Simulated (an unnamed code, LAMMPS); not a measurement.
# A ladder of settings on liquid 52SiO2-48Li2O (mol %) at 2550 K (69 atoms)

One fixed geometry of liquid 52SiO2-48Li2O (mol %) at 2550 K (69 atoms) is solved on a ladder of settings. A setting counts as converged where the r.m.s. difference of forces stays under 1 % of the r.m.s. force.

Method: Kohn-Sham DFT, PBE, PAW (set soft_2), plane waves, in the unnamed code.

This is a report of a sequence of runs, with most program output left out.

### Step 1. Set-up

The cell holds 69 atoms: 12 Si, 22 Li and 35 O. Its edges and angles: a = 9.078 Å, b = 9.078 Å, c = 9.078 Å, α = 90.0°, β = 90.0°, γ = 90.0°. 69 atoms (12 Si, 22 Li, 35 O) placed at random at 2.33 g/cm³, melted at 4000 K for 10 ps at fixed volume with the Morse and Coulomb pair potential with partial charges (Pedone, Malavasi, Menziani, Cormack and Segre, J. Phys. Chem. B 110, 11780 (2006)). Snapshot at the end of a hold of 10 ps at 2550 K and fixed volume.

Limits known from the start: The network of bonds at the start is that of the classical potential that made the cell, and needn't be the one that DFT or experiment would give. The Brillouin zone is sampled at Γ only, in a cell whose shortest periodic width is 9 Å.

### Step 2. Making the structure

A classical potential makes the cell, at a small fraction of what the same run would cost in DFT.

This step: classical MD, Morse and Coulomb pair potential with partial charges (Pedone, Malavasi, Menziani, Cormack and Segre, J. Phys. Chem. B 110, 11780 (2006)) (LAMMPS 22 Jul 2025 - Update 4).

Contents of in.lmp:

```
# melt-quench of Si12Li22O35
units metal
atom_style charge
boundary p p p
region box block 0 9.0778 0 9.0778 0 9.0778
create_box 3 box
mass 1 28.0850   # Si
mass 2 6.9400   # Li
mass 3 15.9990   # O
create_atoms 1 random 12 207310 NULL overlap 1.5 maxtry 2000
create_atoms 2 random 22 207317 NULL overlap 1.5 maxtry 2000
create_atoms 3 random 35 207324 NULL overlap 1.5 maxtry 2000
pair_style hybrid/overlay pedone 5.5 coul/long 8.0
pair_coeff * * coul/long
pair_coeff 1 3 pedone 0.340554 2.006700 2.100000 1   # Si-O
pair_coeff 2 3 pedone 0.001114 3.429506 2.681360 1   # Li-O
pair_coeff 3 3 pedone 0.042395 1.379316 3.618701 22   # O-O
set type 1 charge 2.4
set type 2 charge 0.6
set type 3 charge -1.2
kspace_style pppm 1.0e-4
neigh_modify delay 0 every 1 check yes
thermo_style custom step time temp pe press density
thermo_modify norm yes
timestep 0.002
thermo 100
min_style cg
minimize 1e-4 1e-4 200 2000
reset_timestep 0
velocity all create 4000 207311 mom yes dist gaussian
fix lim all nve/limit 0.05
fix lan all langevin 4000 4000 0.2 207312 zero yes
thermo 500
run 1000 post no
# [... 10 lines left out ...]
compute msd all msd com yes
thermo 1250
fix md all nvt temp 2550 2550 0.2
run 5000 post no
print "== T2550: mean square displacement over the hold $(c_msd[4]:%.2f) A^2"
unfix md
uncompute msd
write_dump all custom T2550.dump id type xs ys zs modify sort id
```

Launch:

```
$ lmp -in in.lmp -log none -nocite
```

### Step 3. Plane-wave single point

This run is the reference for what follows, at a cutoff of 420 eV.

Contents of input.yaml:

```yaml
crystal:
  lattice:
    - [9.0778, 0.0, 0.0]
    - [0.0, 9.0778, 0.0]
    - [0.0, 0.0, 9.0778]
  atoms:
    - { symbol: Si, position: [0.62766, 0.52075, 0.9079] }
    - { symbol: Si, position: [0.47157, 0.75376, 0.10738] }
    - { symbol: Si, position: [0.04245, 0.35175, 0.74685] }
    - { symbol: Si, position: [0.3739, 0.69594, 0.5515] }
    - { symbol: Si, position: [0.87068, 0.69875, 0.30274] }
    - { symbol: Si, position: [0.59887, 0.29535, 0.65354] }
    - { symbol: Si, position: [0.72678, 0.39887, 0.38322] }
    - { symbol: Si, position: [0.26486, 0.17946, 0.87292] }
[... 57 atom lines left out ...]
    - { symbol: O, position: [0.08773, 0.94485, 0.22028] }
    - { symbol: O, position: [0.7474, 0.55284, 0.33725] }
    - { symbol: O, position: [0.92258, 0.97777, 0.86271] }
    - { symbol: O, position: [0.74474, 0.65666, 0.81007] }
kpoints:
  mp_grid: { grid: [1, 1, 1] }
hamiltonian:
  xc: pbe
scf:
  occupations: { method: gaussian, width: 0.05 }
output:
  forces: true
  stress: true
  populations: intrinsic
  dos:
    method: { smearing: { sigma: 0.15 } }
    de: 0.1
    projected: { site_lists: { Li: [Li], O: [O], Si: [Si] } }
  eigenvalues: true
  write_density: true
  write_potential: true
  volumetric_format: npy
```

Launch:

```
$ dft run input.yaml --threads 4 --pin off --max-ram 8192MiB --backend cpu --events-out ev --progress --plain --runs-dir out
```

The job ended after 14 s (4 threads of Arm Neoverse N1, shared host; peak memory 0.86 GiB).

Read from the output:

```
free energy                                      : -32040.8225 eV
free energy per atom                             : -464.3597 eV/atom
SCF cycles                                       : 11
pressure                                         : 12.5 GPa
r.m.s. force component                           : 3.236 eV/Å
longest force                                    : 16.82 eV/Å
Fermi energy                                     : 5.565 eV
gap (highest filled to lowest empty level) : 1.698 eV
```

The r.m.s. force component of 3.2 eV/Å and the pressure of 12 GPa set the scale for the differences below.

### Step 4. Support functions high

The cell is solved in localised support functions.

This step: Kohn-Sham DFT, PBE, PAW (set soft_2), localised support functions (high) (unnamed code).

input.yaml, the sections that differ from step 3:

```yaml
scf:
  occupations: { method: gaussian, width: 0.05 }
  eigensolver: { kind: { support_functions: { accuracy: high } } }
  max_iter: 150
output:
  forces: true
  stress: true
  populations: true
  dos:
    method: { smearing: { sigma: 0.08 } }
    de: 0.1
    projected: { site_lists: { Li: [Li], O: [O], Si: [Si] } }
  eigenvalues: true
# crystal, kpoints, hamiltonian: as in step 3
```

Elapsed: 10 s, on 4 threads; peak memory 0.51 GiB.

The run ended with an error.

The program's message: “Error: memory limit exceeded: the `scf loop` phase needs 11.58 GiB against the run's memory maximum of 8.00 GiB; largest carriers: support functions 8.47 GiB, kept support functions 1.41 GiB, density …”

The refusal is over memory: the job needs 11.58 GiB where 8.00 GiB were allowed.

### Step 5. Support functions low

With localised support functions most steps grow linearly with size, though the diagonalisation grows faster unless the density matrix is cut; this run measures error and cost at this size.

This step: Kohn-Sham DFT, PBE, PAW (set soft_2), localised support functions (low) (unnamed code).

input.yaml, the sections that differ from step 4:

```yaml
scf:
  occupations: { method: gaussian, width: 0.05 }
  eigensolver: { kind: { support_functions: { accuracy: low } } }
  max_iter: 150
output:
  forces: true
  stress: true
  populations: true
  dos:
    method: { smearing: { sigma: 0.1 } }
    de: 0.1
    projected: { site_lists: { Li: [Li], O: [O], Si: [Si] } }
  eigenvalues: true
# crystal, kpoints, hamiltonian: as in step 4
```

It took 2.7 min on 4 threads; peak memory 2.2 GiB; 11 min of CPU time.

The program notes that the band table was not solved further than the SCF left it and it switched symmetry off.

Keys that differ from the reference: support_functions.accuracy = "low" and scf.max_iter = 150.

Forces differ from the reference by 0.80 meV/Å r.m.s., 0.025 % of their size, well within a tolerance of 1 %; the energy by -3.5 meV/atom. It took 2.7 min and 13 cycles; the reference's time can't be set against it, since the two runs asked for unlike analyses.

### Step 6. Functional HSE06

HSE06 mixes in a quarter of exact exchange at short range, which counters self-interaction, at a higher cost.

This step: Kohn-Sham DFT, HSE06, PAW (set soft_2), plane waves (unnamed code).

input.yaml, the sections that differ from step 5:

```yaml
hamiltonian:
  xc: hse06
scf:
  occupations: { method: gaussian, width: 0.05 }
output:
  forces: true
  stress: true
  populations: true
  dos:
    method: { smearing: { sigma: 0.08 } }
    de: 0.1
    projected: { site_lists: { Li: [Li], O: [O], Si: [Si] } }
  eigenvalues: true
# crystal, kpoints: as in step 5
```

The job ended after 2.4 min (4 threads; peak memory 1.8 GiB).

The program notes that the exchange threshold is loose for the stress and the SCF threshold is loose for the stress.

Forces differ from the reference by 217 meV/Å r.m.s., 6.7 % of their size; the pressure by -4.3 GPa and the gap by +1.4 eV. It took 2.4 min and 16 cycles; the reference's time can't be set against it, since the two runs asked for unlike analyses.

Numbers from this run:

| Quantity | Value |
| --- | --- |
| free energy | -32043.8129 eV |
| free energy per atom | -464.4031 eV/atom |
| SCF cycles | 16 |
| pressure | 8.218 GPa |
| r.m.s. force component | 3.202 eV/Å |
| longest force | 16.74 eV/Å |
| Fermi energy | 5.14 eV |
| gap (highest filled to lowest empty level) | 3.138 eV |
| spilling of the projection | 0.01291 |

Length of the force by element:

| element | coordination | atoms | mean length of the force (eV/Å) | spread | least | most |
| --- | --- | --- | --- | --- | --- | --- |
| Li | all | 22 | 1.75 | 1.03 | 0.144 | 4.50 |
| O | all | 35 | 4.54 | 3.26 | 0.908 | 15.5 |
| Si | all | 12 | 7.57 | 4.58 | 2.05 | 16.7 |

Löwdin charges by element (they lack the spilled electrons, 0.061 e an atom on average):

| element | coordination | atoms | mean charge (e) | spread | least | most |
| --- | --- | --- | --- | --- | --- | --- |
| Li | all | 22 | 0.792 | 0.0165 | 0.762 | 0.825 |
| O | all | 35 | -0.954 | 0.0888 | -1.10 | -0.808 |
| Si | all | 12 | 1.68 | 0.0585 | 1.57 | 1.76 |

Density of states as counts of states in windows of 1 eV (from the Fermi level), total and the larger projections:

| from (eV) | to (eV) | total | O p | Si p | Li s |
| --- | --- | --- | --- | --- | --- |
| -18 | -14 | 0.0 | 0.0 | 0.0 | 0.0 |
| -14 | -13 | 2.0 | 1.4 | 0.1 | 0.0 |
| -13 | -12 | 4.0 | 2.7 | 0.3 | 0.0 |
| -12 | -11 | 6.0 | 4.4 | 0.7 | 0.0 |
| -11 | -10 | 5.7 | 4.3 | 0.8 | 0.1 |
| -10 | -9 | 10.3 | 7.8 | 1.3 | 0.1 |
| -9 | -8 | 17.0 | 13.6 | 1.7 | 0.4 |
| -8 | -7 | 21.6 | 18.0 | 1.5 | 0.5 |
| -7 | -6 | 33.4 | 29.0 | 2.0 | 0.7 |
| -6 | -5 | 29.6 | 26.6 | 1.1 | 0.7 |
| -5 | -4 | 31.6 | 29.3 | 0.7 | 0.6 |
| -4 | -3 | 24.6 | 23.2 | 0.4 | 0.3 |
| -3 | -2 | 18.2 | 17.4 | 0.2 | 0.2 |
| -2 | -1 | 6.0 | 5.7 | 0.1 | 0.0 |
| -1 | 1 | 0.0 | 0.0 | 0.0 | 0.0 |
| 1 | 2 | 2.0 | 0.2 | 0.1 | 1.1 |
| 2 | 3 | 2.0 | 0.2 | 0.1 | 1.2 |
| 3 | 4 | 8.0 | 0.9 | 1.2 | 2.7 |
| 4 | 5 | 10.1 | 1.1 | 1.6 | 3.2 |

The curve was stored every 0.100 eV, coarse against its broadening of 0.08 eV, so these counts are rough.

Between -26 and -18 eV lie 70 more states.

The stored curve holds about 280 of the 324 electrons; the rest, give or take the few that broadening carries across the Fermi level, lie in deeper levels below its range.

The levels nearest the highest filled one (over half full), pooled over k-points and spins:

| level less the highest filled one (eV) | occupation |
| --- | --- |
| -0.834 | 2 |
| -0.751 | 2 |
| -0.572 | 2 |
| -0.261 | 2 |
| -0.205 | 2 |
| 0 | 2 |
| 3.14 | 0 |
| 4.04 | 0 |
| 4.98 | 0 |
| 5.09 | 0 |
| 5.38 | 0 |
| 5.48 | 0 |

### Step 7. Spin polarised

Spin is switched on, but no starting moments are typed.

This step: Kohn-Sham DFT, PBE, PAW (set soft_2), plane waves (unnamed code).

input.yaml, the sections that differ from step 6:

```yaml
hamiltonian:
  xc: pbe
output:
  forces: true
  stress: true
  populations: true
  dos:
    method: { smearing: { sigma: 0.1 } }
    de: 0.1
    projected: { site_lists: { Li: [Li], O: [O], Si: [Si] } }
  eigenvalues: true
magnetization:
  spin_polarized: true
# crystal, kpoints, scf: as in step 6
```

The job ended after 18 s (4 threads; peak memory 1.2 GiB; 68 s of CPU time).

The program notes that spin was on with no starting moments.

Forces differ from the reference by 0.008 meV/Å r.m.s., 2.0e-4 % of their size. The run ended on the unpolarised solution; from a start without moments that doesn't show that none is preferred.

The run gave:

- free energy: -32040.8225 eV
- free energy per atom: -464.3597 eV/atom
- SCF cycles: 15
- pressure: 12.5 GPa
- r.m.s. force component: 3.236 eV/Å
- longest force: 16.82 eV/Å
- Fermi energy: 5.565 eV
- gap (highest filled to lowest empty level): 1.697 eV
- spilling of the projection: 0.01301

Length of the force by element:

| element | coordination | atoms | mean length of the force (eV/Å) | spread | least | most |
| --- | --- | --- | --- | --- | --- | --- |
| Li | all | 22 | 1.70 | 1.01 | 0.150 | 4.41 |
| O | all | 35 | 4.67 | 3.38 | 1.06 | 15.6 |
| Si | all | 12 | 7.48 | 4.56 | 2.22 | 16.8 |

Löwdin charges by element (they lack the spilled electrons, 0.061 e an atom on average):

| element | coordination | atoms | mean charge (e) | spread | least | most |
| --- | --- | --- | --- | --- | --- | --- |
| Li | all | 22 | 0.779 | 0.0166 | 0.750 | 0.813 |
| O | all | 35 | -0.922 | 0.0873 | -1.07 | -0.779 |
| Si | all | 12 | 1.61 | 0.0573 | 1.50 | 1.69 |

States in the cell by windows of 1 eV, zero at the Fermi level; the larger projections on atomic orbitals stand beside the total:

| from (eV) | to (eV) | total up | total down | O p | Si p | Li s | O s |
| --- | --- | --- | --- | --- | --- | --- | --- |
| -18 | -17 | 4.4 | 4.4 | 0.1 | 1.1 | 0.2 | 7.3 |
| -17 | -16 | 1.0 | 1.0 | 0.0 | 0.2 | 0.0 | 1.6 |
| -16 | -13 | 0.0 | 0.0 | 0.0 | 0.0 | 0.0 | 0.0 |
| -13 | -12 | 0.2 | 0.2 | 0.3 | 0.0 | 0.0 | 0.0 |
| -12 | -11 | 1.8 | 1.8 | 2.4 | 0.2 | 0.0 | 0.2 |
| -11 | -10 | 3.4 | 3.4 | 4.7 | 0.7 | 0.0 | 0.4 |
| -10 | -9 | 2.7 | 2.7 | 3.9 | 0.8 | 0.0 | 0.2 |
| -9 | -8 | 5.1 | 5.1 | 7.7 | 1.4 | 0.2 | 0.4 |
| -8 | -7 | 8.3 | 8.3 | 13.0 | 1.7 | 0.4 | 0.7 |
| -7 | -6 | 11.7 | 11.7 | 19.3 | 1.8 | 0.6 | 0.9 |
| -6 | -5 | 17.3 | 17.3 | 29.8 | 2.1 | 0.8 | 1.1 |
| -5 | -4 | 16.8 | 16.8 | 30.1 | 1.2 | 0.8 | 0.7 |
| -4 | -3 | 15.2 | 15.2 | 28.1 | 0.7 | 0.5 | 0.3 |
| -3 | -2 | 14.2 | 14.2 | 26.8 | 0.5 | 0.3 | 0.2 |
| -2 | -1 | 7.1 | 7.1 | 13.5 | 0.2 | 0.1 | 0.1 |
| -1 | 0 | 1.2 | 1.2 | 2.2 | 0.0 | 0.0 | 0.0 |
| 0 | 1 | 1.0 | 1.0 | 0.2 | 0.1 | 1.1 | 0.3 |
| 1 | 2 | 1.0 | 1.0 | 0.2 | 0.1 | 1.2 | 0.2 |
| 2 | 3 | 3.5 | 3.5 | 0.9 | 1.1 | 2.2 | 0.6 |
| 3 | 4 | 5.3 | 5.3 | 1.4 | 1.7 | 3.3 | 1.0 |
| 4 | 5 | 6.4 | 6.4 | 1.6 | 2.8 | 2.9 | 0.9 |

Between -26 and -18 eV lie 59 more states.

The stored curve holds about 280 of the 324 electrons; the rest, give or take the few that broadening carries across the Fermi level, lie in deeper levels below its range.

The levels nearest the highest filled one (over half full), pooled over k-points and spins:

| level less the highest filled one (eV) | occupation |
| --- | --- |
| -0.300 | 1 |
| -0.300 | 1 |
| -0.181 | 1 |
| -0.181 | 1 |
| 0 | 1 |
| 0 | 1 |
| 1.70 | 0 |
| 1.70 | 0 |
| 2.56 | 0 |
| 2.56 | 0 |
| 3.41 | 0 |
| 3.41 | 0 |

### Step 8. Functional r2SCAN (500 eV)

The meta-GGA r2SCAN uses the kinetic energy density as well as the density and its gradient. Besides, the cutoff goes from 420 to 500 eV.

This step: Kohn-Sham DFT, r2SCAN, PAW (set soft_2), plane waves (unnamed code).

input.yaml, the sections that differ from step 7:

```yaml
hamiltonian:
  xc: r2scan
output:
  forces: true
  stress: true
  populations: true
  dos:
    method: { smearing: { sigma: 0.15 } }
    de: 0.1
    projected: { site_lists: { Li: [Li], O: [O], Si: [Si] } }
  eigenvalues: true
# crystal, kpoints, scf: as in step 7
# magnetization: removed
```

Wall time 40 s (4 threads); peak memory 2.1 GiB.

Forces differ from the reference by 179 meV/Å r.m.s., 5.5 % of their size; the pressure by -4.0 GPa and the gap by +0.38 eV. It took 40 s and 10 cycles; the reference's time can't be set against it, since the two runs asked for unlike analyses.

### Step 9. Cutoff 200 eV

The basis is cut, and this run measures the price in accuracy. It goes from 420 to 200 eV.

This step: Kohn-Sham DFT, PBE, PAW (set soft_2), plane waves (unnamed code).

input.yaml, the sections that differ from step 8:

```yaml
hamiltonian:
  xc: pbe
output:
  forces: true
  stress: true
  populations: true
  dos:
    method: { smearing: { sigma: 0.08 } }
    de: 0.1
    projected: { site_lists: { Li: [Li], O: [O], Si: [Si] } }
  eigenvalues: true
basis:
  ecutwfc: "200 eV"
# crystal, kpoints, scf: as in step 8
```

Wall time 5.8 s (4 threads); peak memory 0.46 GiB; 21 s of CPU time.

The program notes that the cutoff lies under the one recommended for these potentials.

Forces differ from the reference by 466 meV/Å r.m.s., 14 % of their size, far over a tolerance of 1 %; the energy by +3418 meV/atom, the pressure by -0.12 GPa and the gap by -0.18 eV. The setting is coarser than the default on purpose.

Runs without a result: support functions high (refused).

### Step 10. What each setting buys

Differences are against the plane-wave reference (Kohn-Sham DFT, PBE, PAW (set soft_2), plane waves), whose r.m.s. force component is 3.24 eV/Å. Energies are set beside the reference only for runs with its functional, potentials and electron count. The program adds a Pulay correction for the finite basis to its stress, so pressure follows the cutoff otherwise than in a code without one. Times are for 4 threads of Arm Neoverse N1, shared host. The reference's time includes grids, which some other runs skip.

| run | Δ force, r.m.s. (meV/Å) | share of r.m.s. force (%) | Δ energy (meV/atom) | Δ pressure (GPa) | Δ gap (eV) | cycles | time | host memory (GiB) |
| --- | --- | --- | --- | --- | --- | --- | --- | --- |
| reference | - | - | - | - | - | 11 | 14 s | 0.86 |
| support functions low | 0.796 | 0.0246 | -3.49 | -0.0031 | 1.0e-4 | 13 | 2.7 min | 2.2 |
| functional HSE06 | 217 | 6.70 | - | -4.28 | 1.44 | 16 | 2.4 min | 1.8 |
| spin polarised § | 0.008 | 2.0e-4 | 0 | 0 | -1.0e-4 | 15 | 18 s | 1.2 |
| functional r2SCAN (500 eV) | 179 | 5.52 | - | -4.04 | 0.377 | 10 | 40 s | 2.1 |
| cutoff 200 eV | 466 | 14.4 | 3418 | -0.116 | -0.177 | 11 | 5.8 s | 0.46 |

§ No starting moments were typed, so this run doesn't test for magnetism.

[end of part 1 of 2]

[Logs are printed without paths, hosts, clocks, repeated set-up lines and the standing remarks that a program may print on its own settings, such as how far it seeks lower states.]

[Hosts, paths, dates, database ids (printed as entryN), source tags and the programs' standing remarks are cut or masked in the printed files.]
